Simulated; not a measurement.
Computed results, one entry a study.

### Localised basis functions on fluorite-type ScH2, an end member of the NbH2–ScH2 series (96 atoms)

The cell holds 96 atoms: 32 Sc and 64 H. Cell: a = 9.566 Å, b = 9.566 Å, c = 9.566 Å, α = 90.0°, β = 90.0°, γ = 90.0°. It derives from NbH2 (fluorite-type), repeated 2×2×2. fluorite-type NbH2, 2 x 2 x 2 conventional cells, 32 of 32 Nb sites given to Sc at random (x = 1.000), lattice by Vegard's rule (a = 4.783 A); every coordinate displaced by a Gaussian of 0.02 A.

```
method                      : Kohn-Sham DFT, PBE, PAW (set soft_2), plane waves (and 2 further levels or steps)
program                     : unnamed code
settings of one run         : cutoff 420 eV, 2×2×2 k-mesh, Fermi-Dirac occupations, smearing width 0.05 eV
cost                        : 6 runs, 5 min in all on 8 threads of Arm Neoverse V2, shared host (the runs of this entry)
notes                       : The geometry was built by rule, was displaced at random and isn’t relaxed at this level: its force components are 0.14 eV/Å r.m.s.
free energy per atom        : -723.1951 eV/atom
density                     : 2.851 g/cm³
pressure                    : -0.512 GPa
r.m.s. force component      : 0.1376 eV/Å
wall time of the 5 DFT runs : 5 min
```

Against plane waves at 420 eV, the forces differ by 0.30 meV/Å (0.22 %) with support functions medium. At 96 atoms the fastest of the runs at a preset level, support functions low, takes roughly 1.3 times the time of plane waves (whose run also made extra analyses, so the like-for-like ratio is larger), in 9 SCF cycles against 6.

[Logs are printed without paths, hosts, clocks, repeated set-up lines and the standing remarks that a program may print on its own settings, such as how far it seeks lower states.]

[Hosts, paths, dates, database ids (printed as entryN), source tags and the programs' standing remarks are cut or masked in the printed files.]
